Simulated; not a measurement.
# fcc Cu(111) / hcp Ru(0001): interface resistance against the common lattice

Both metals share one in-plane spacing. 2AR is known at 8 spacings; what is it at 2.650 Å?

Set-up. Plane waves with PAW datasets at their recommended cutoffs (420 eV for most), Fermi-Dirac smearing; ballistic transmission by layer matching. Each metal keeps its atomic volume and ideal sites. RA per spin is A (h/e²)(1/T − ½[1/N₁ + 1/N₂]), and 2AR is the mean of the two spins' values; PBE.

Results; the value marked ? is to be predicted:

```
spacing (Å)  T / mean channels of the leads (%)  2AR (fΩ m²)
      2.556                                41.4         1.61
      2.575                                38.5         2.03
      2.594                                36.8         2.39
      2.612                                36.7         2.40
      2.631                                38.2         2.30
      2.650                                   -            ?
      2.668                                40.2         2.07
      2.687                                41.0         2.00
      2.706                                41.2         1.99
```

**Estimate by hand.**

A parabola in u = spacing − 2.631 Å through the four nearest rows has the coefficients 2.29, −6.02 and 13.6 (constant, linear, square) and misses them by up to 0.70 %. At u = 0.0187 Å: 2.29 + (−6.02)(0.0187) + (13.6)(0.0187)². Predicted: 2.18 fΩ m².

Check against the run:

2.16 fΩ m², so the prediction is 0.70 % too high. Over the series 2AR spans 1.61 to 2.40 fΩ m²; the value measured on sputtered multilayers at 4.2 K, 2.2 fΩ m² (J. Bass, CPP magnetoresistance of magnetic multilayers: a critical review, arXiv:1511.07387 (2015), Table 10), lies inside that span.

Caveats: Sharp, coherent interfaces; real films intermix and relax a misfit by dislocations once they are thick enough.

Measured cost of this study's runs, whether or not they are used above (SCF and transmission, PBE, Cu3Ru4, 21 atoms, cutoff 420 eV), all on 8 threads of Intel Xeon at 2.70GHz, shared host:

| k-mesh | runs | wall time |
| --- | --- | --- |
| 17×17×1 | 3 | 61 to 66 s each |
| 16×16×1 | 6 | 55 to 67 s each |

[Logs are printed without paths, hosts, clocks, repeated set-up lines and the standing remarks that a program may print on its own settings, such as how far it seeks lower states.]
